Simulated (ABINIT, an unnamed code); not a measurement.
# Converging GW for GeS2 (P4_2/nmc) in ABINIT, part 2 of 2

What does each rung of G0W0 on GeS2 (P4_2/nmc) buy?

ABINIT 10.8.3; LDA and many-body steps on it, plane waves. Known limits of the many-body steps: not at the basis limit; no spin-orbit coupling; coarse k mesh.

So far. Step 3 (Screening, 4×4×1 mesh, 65 bands, screening to 76.2 eV): Local fields lower ε∞ by 13 %. On a Γ-centred mesh this coarse the value itself is usually too large, while a short band sum pulls it down. Step 4 (65 bands, 76.2 eV): The gap on the mesh goes from 0.90 eV to 2.49 eV, a correction of +1.60 eV.

## 6. 136 bands, 141.5 eV

This step: G0W0 on LDA, plane waves, norm-conserving pseudopotentials.

run.abi

```
acell 3*1.0 Angstrom
rprim 
  3.487349550000 0.000000000000 0.000000000000
  0.000000000000 3.487349550000 0.000000000000
  0.000000000000 0.000000000000 11.380426210000
ntypat 2
znucl 32 16
natom 6
typat 1 1 2 2 2 2
xred 
  0.000000000000 0.000000000000 0.500000000000
  0.500000000000 0.500000000000 -0.000000000000
  0.000000000000 0.500000000000 0.876543660000
  0.000000000000 0.500000000000 0.376543660000
  0.500000000000 0.000000000000 0.623456340000
  0.500000000000 0.000000000000 0.123456340000
pp_dirpath "pseudos"
pseudos "Ge.upf, S.upf"
ecut 56
ngkpt 4 4 1
nshiftk 1
shiftk 0 0 0
kptopt 1
chksymbreak 0
istwfk *1
occopt 1
irdwfk 1
optdriver 4
nband 136
gwcalctyp 0
ecutsigx 56
symsigma 1
nkptgw 2
kptgw 
  0.5000000000 0.0000000000 0.0000000000
  0.0000000000 0.0000000000 0.0000000000
bdgw 
  33 36
  33 36
ecuteps 5.2
irdscr 1
ppmodel 1
indata_prefix "in"
outdata_prefix "out"
tmpdata_prefix "tmp"
```

Run with:

```
OMP_NUM_THREADS=1 mpirun -n 4 abinit run.abi > log
```

Numbers of over 12 decimals in the logs are rounded to 6 here.

The program printed:

```text
.Version 10.8.3 of ABINIT. v10.8.2 released Aug 2026.

 Symmetries : space group P4_2/n m c (#137); Bravais tP (primitive tetrag.)
[... echo of the input left out ...]
== DATASET  1 ==================================================================
-   mpi_nproc: 4, omp_nthreads: 1 (-1 if OMP is not activated)

--- !DatasetInfo
iteration_state: {dtset: 1, }
dimensions: {natom: 6, nkpt: 6, mband: 136, nsppol: 1, nspinor: 1, nspden: 1, mpw: 18784, }
cutoff_energies: {ecut:  56.0, pawecutdg:  -1.0, }
electrons: {nelect:   6.80000000E+01, charge:   0.00000000E+00, occopt:   1.00000000E+00, tsmear:   1.00000000E-02, }

 SIGMA: Calculation of the GW corrections

 Based on a program developped by R.W. Godby, V. Olevano, G. Onida, and L. Reining.
 Incorporated in ABINIT by V. Olevano, G.-M. Rignanese, and M. Torrent.
.Using double precision arithmetic ; gwpc =  8

[... cell and pseudopotentials left out ...]
--------------------------------------------------------------------------------

 ==== K-mesh for the wavefunctions ====
 Number of points in the irreducible wedge :     6
[... list of points left out ...]
 Together with 16 symmetry operations and time-reversal symmetry
 yields    16 points in the full Brillouin Zone.

 ==== Q-mesh for screening function ====
 Number of points in the irreducible wedge :     6
[... list of points left out ...]
 Together with 16 symmetry operations and time-reversal symmetry
 yields    16 points in the full Brillouin Zone.

 vcoul_init : cutoff-mode = AUXILIARY_FUNCTION
 q-points for optical limit:   1
     1)      0.000010    0.000020    0.000030
 setmesh: FFT mesh size selected  =    48x   48x  150
          total number of points  =       345600

 Number of electrons calculated from density =   68.0000; Expected =   68.0000
[...]
number of omega for Sigma on real axis              0
 max omega for Sigma on real axis  [eV]           0.00
 zcut for avoiding poles [eV]                     0.10

 EPSILON^-1 parameters (SCR file):
 dimension of the eps^-1 matrix on file            547
 dimension of the eps^-1 matrix used               547
 number of plane-waves for wavefunctions         18657
 number of bands                                   136
 number of q-points in IBZ                           6
 number of frequencies                               2
 number of real frequencies                          1
 number of imag frequencies                          1

 matrix elements of self-energy operator (all in [eV])

 Perturbative Calculation

--- !SelfEnergy_ee
iteration_state: {dtset: 1, }
kpoint     : [   0.500,    0.000,    0.000, ]
spin       : 1
KS_gap     :    1.478
QP_gap     :    3.104
Delta_QP_KS:    1.626
data: !SigmaeeData |
     Band     E0 <VxcDFT>   SigX SigC(E0)      Z dSigC/dE  Sig(E)    E-E0       E
       33   3.242 -13.249 -16.625   2.604   0.767  -0.304 -13.840  -0.592   2.650
       34   3.242 -13.249 -16.625   2.604   0.767  -0.304 -13.840  -0.592   2.650
       35   4.720 -13.253  -8.675  -3.273   0.792  -0.262 -12.219   1.034   5.754
[...]
--- !SelfEnergy_ee
iteration_state: {dtset: 1, }
kpoint     : [   0.000,    0.000,    0.000, ]
spin       : 1
KS_gap     :    1.151
QP_gap     :    2.716
Delta_QP_KS:    1.565
data: !SigmaeeData |
     Band     E0 <VxcDFT>   SigX SigC(E0)      Z dSigC/dE  Sig(E)    E-E0       E
[...]
35   4.139 -13.112  -8.603  -3.224   0.793  -0.260 -12.092   1.020   5.159
       36   4.923 -11.569  -6.819  -3.537   0.806  -0.240 -10.590   0.979   5.902

== END DATASET(S) ==============================================================
================================================================================

 -outvars: echo values of variables after computation  --------
           etotal      0.0000000000E+00
            nband         136
             nkpt           6
          spgroup         137
 [... the other variables as echoed above ...]

 Calculation completed.
```

Numbers from this step:

| Quantity | Value |
| --- | --- |
| G0W0 gap on the points computed | 2.509 eV |
| starting gap on the mesh | 0.8966 eV |
| k of the valence top | 0.5, 0, 0 |
| k of the conduction bottom | 0, 0, 0 |
| Z at the valence top | 0.767 |
| Z at the conduction bottom | 0.793 |
| least direct G0W0 gap on the computed points | 2.716 eV |

Against G0W0 in ABINIT (4×4×1 mesh, 65 bands, screening to 76.2 eV, Godby-Needs plasmon pole), the gap moves by +0.015 eV.

## 7. Screening, 4×4×1 mesh, 284 bands, screening to 217.7 eV

This step: RPA screening on LDA, plane waves, norm-conserving pseudopotentials.

Changes to run.abi since step 6:

```diff
@@ -27,17 +27,8 @@
 irdwfk 1
-optdriver 4
-nband 136
-gwcalctyp 0
-ecutsigx 56
-symsigma 1
-nkptgw 2
-kptgw 
-  0.5000000000 0.0000000000 0.0000000000
-  0.0000000000 0.0000000000 0.0000000000
-bdgw 
-  33 36
-  33 36
-ecuteps 5.2
-irdscr 1
-ppmodel 1
+optdriver 3
+nband 284
+ecuteps 8
+inclvkb 2
+awtr 1
+symchi 1
 indata_prefix "in"
```

The program printed:

```text
.Version 10.8.3 of ABINIT. v10.8.2 released Aug 2026.

 Symmetries : space group P4_2/n m c (#137); Bravais tP (primitive tetrag.)
[... echo of the input left out ...]
== DATASET  1 ==================================================================
-   mpi_nproc: 4, omp_nthreads: 1 (-1 if OMP is not activated)

--- !DatasetInfo
iteration_state: {dtset: 1, }
dimensions: {natom: 6, nkpt: 6, mband: 284, nsppol: 1, nspinor: 1, nspden: 1, mpw: 18784, }
cutoff_energies: {ecut:  56.0, pawecutdg:  -1.0, }
[...]
--------------------------------------------------------------------------------
[... chi0 elements left out ...]
 For q-point:  0.000010 0.000020 0.000030
  dielectric constant =   8.5308
  dielectric constant without local fields =   9.8932

  Average fulfillment of the sum rule on Im[epsilon] for q-point    1 :     52.32  [%]
[... wings left out ...]
  q-point number  2        q = ( 0.250000, 0.000000, 0.000000) [r.l.u.]
--------------------------------------------------------------------------------
[... chi0 elements left out ...]
  Average fulfillment of the sum rule on Im[epsilon] for q-point    2 :     53.06  [%]

 [... 4 further q-points ...]
```

This step gave:

* ε∞ with local fields, on this mesh, along the program's q direction: 8.531
* the same without local fields: 9.893
* plasma frequency: 26.03 eV
* plane waves in the screening matrix: 1011

## 8. 284 bands, 217.7 eV

This step: G0W0 on LDA, plane waves, norm-conserving pseudopotentials.

Changes to run.abi since step 7:

```diff
@@ -27,8 +27,17 @@
 irdwfk 1
-optdriver 3
+optdriver 4
 nband 284
+gwcalctyp 0
+ecutsigx 56
+symsigma 1
+nkptgw 2
+kptgw 
+  0.5000000000 0.0000000000 0.0000000000
+  0.0000000000 0.0000000000 0.0000000000
+bdgw 
+  33 36
+  33 36
 ecuteps 8
-inclvkb 2
-awtr 1
-symchi 1
+irdscr 1
+ppmodel 1
 indata_prefix "in"
```

The program printed:

```text
.Version 10.8.3 of ABINIT. v10.8.2 released Aug 2026.

 Symmetries : space group P4_2/n m c (#137); Bravais tP (primitive tetrag.)
[... echo of the input left out ...]
== DATASET  1 ==================================================================
-   mpi_nproc: 4, omp_nthreads: 1 (-1 if OMP is not activated)

--- !DatasetInfo
iteration_state: {dtset: 1, }
dimensions: {natom: 6, nkpt: 6, mband: 284, nsppol: 1, nspinor: 1, nspden: 1, mpw: 18784, }
cutoff_energies: {ecut:  56.0, pawecutdg:  -1.0, }
[...]
Band     E0 <VxcDFT>   SigX SigC(E0)      Z dSigC/dE  Sig(E)    E-E0       E
[...]
35   4.139 -13.112  -8.603  -3.639   0.791  -0.264 -12.424   0.688   4.827
       36   4.923 -11.569  -6.819  -3.895   0.805  -0.242 -10.881   0.689   5.612

== END DATASET(S) ==============================================================
================================================================================

 -outvars: echo values of variables after computation  --------
           etotal      0.0000000000E+00
            nband         284
             nkpt           6
          spgroup         137
 [... the other variables as echoed above ...]

 Calculation completed.
```

This step gave:

```
G0W0 gap on the points computed              : 2.497 eV
starting gap on the mesh                     : 0.8966 eV
k of the valence top                         : 0.5, 0, 0
k of the conduction bottom                   : 0, 0, 0
least direct G0W0 gap on the computed points : 2.7 eV
```

Against G0W0 in ABINIT (4×4×1 mesh, 136 bands, screening to 141.5 eV, Godby-Needs plasmon pole), the gap moves by −0.012 eV.

## 9. Side by side

```tsv
run	mesh	bands	screening cutoff (eV)	DFT gap (eV)	gap on the mesh (eV)	direct (eV)	ε∞ used
65 bands, 76.2 eV	4×4×1	65	76.2	0.897	2.494	2.718	8.54
136 bands, 141.5 eV	4×4×1	136	141.5	0.897	2.509	2.716	8.51
284 bands, 217.7 eV	4×4×1	284	217.7	0.897	2.497	2.700	8.53
```

## 10. Summary of results

```yaml
65_bands_76p2_ev: 2.494 eV
136_bands_141p5_ev: 2.509 eV
284_bands_217p7_ev: 2.497 eV
known_limits: not at the basis limit; no spin-orbit coupling; coarse k mesh
```

In words: From the first rung to the last the gap moves by +0.003 eV. The gap turns back along the series, so no limit is drawn from it. In the G0W0 runs levels were corrected at 2 k points alone, so a gap called «on the mesh» is the least over those, and an edge elsewhere would be missed. The 4×4×1 mesh is coarse for this cell, which bears on the long-range parts of exchange and screening. The many-body steps are scalar-relativistic: spin-orbit coupling is not in them.

[Paths, hosts, dates, memory and timing lines, banners, echoed tables and standing remarks are left out of the program output.]

[Logs are printed without paths, hosts, clocks, repeated set-up lines and the standing remarks that a program may print on its own settings, such as how far it seeks lower states.]

[Runs of the session that timed out or met a known fault of the program may be left out.]

[Hosts, paths, dates, database ids (printed as entryN), source tags and the programs' standing remarks are cut or masked in the printed files.]

[G0W0 gaps are taken among the corrected bands and points alone; a level outside them can change the order at an edge.]

[Where the unnamed code stands beside ABINIT at settings called matched, ABINIT's density can come from a denser mesh and the files from another edition; pairs whose starting gaps differed by over 0.03 eV were left out, so agreement reads better than it is.]
